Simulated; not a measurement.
Entries from a set of simulations; values are calculated unless marked as measured.

```xyz
2
Lattice="0.000 3.279 3.279 3.279 0.000 3.279 3.279 3.279 0.000" Properties=species:S:1:pos:R:3 pbc="T T T" subject="LaBi (Fm-3m): relaxing the cell for a phonon run" method="DFT PBEsol, scalar-relativistic, plane waves, PAW; PAW set soft_1" program="unnamed code" settings_of_one_run="cutoff 420 eV, 12×12×12 k-mesh, Methfessel-Paxton occupations, smearing width 0.2 eV, PAW set soft 1" cost="3 runs, 9.7 s in all on 4 threads of Arm Neoverse V2, shared host (the runs of this entry)" notes="The database entry behind the starting cell differs from later determinations by our own check (about 0.2 % short). Spin-orbit coupling is left out, which can matter for the heavy elements here. The PAW files were made for PBE and serve the other functionals too." space_group_after_relaxation_within_0p01_a="Fm-3m" lattice_constant_a="6.557 Å" lattice_constant_b="6.557 Å" lattice_constant_c="6.557 Å" volume_per_atom="35.2 Å³"
La    0.000    0.000    0.000
Bi    3.279    3.279    3.279
```

[Logs are printed without paths, hosts, clocks, repeated set-up lines and the standing remarks that a program may print on its own settings, such as how far it seeks lower states.]

[Hosts, paths, dates, database ids (printed as entryN), source tags and the programs' standing remarks are cut or masked in the printed files.]
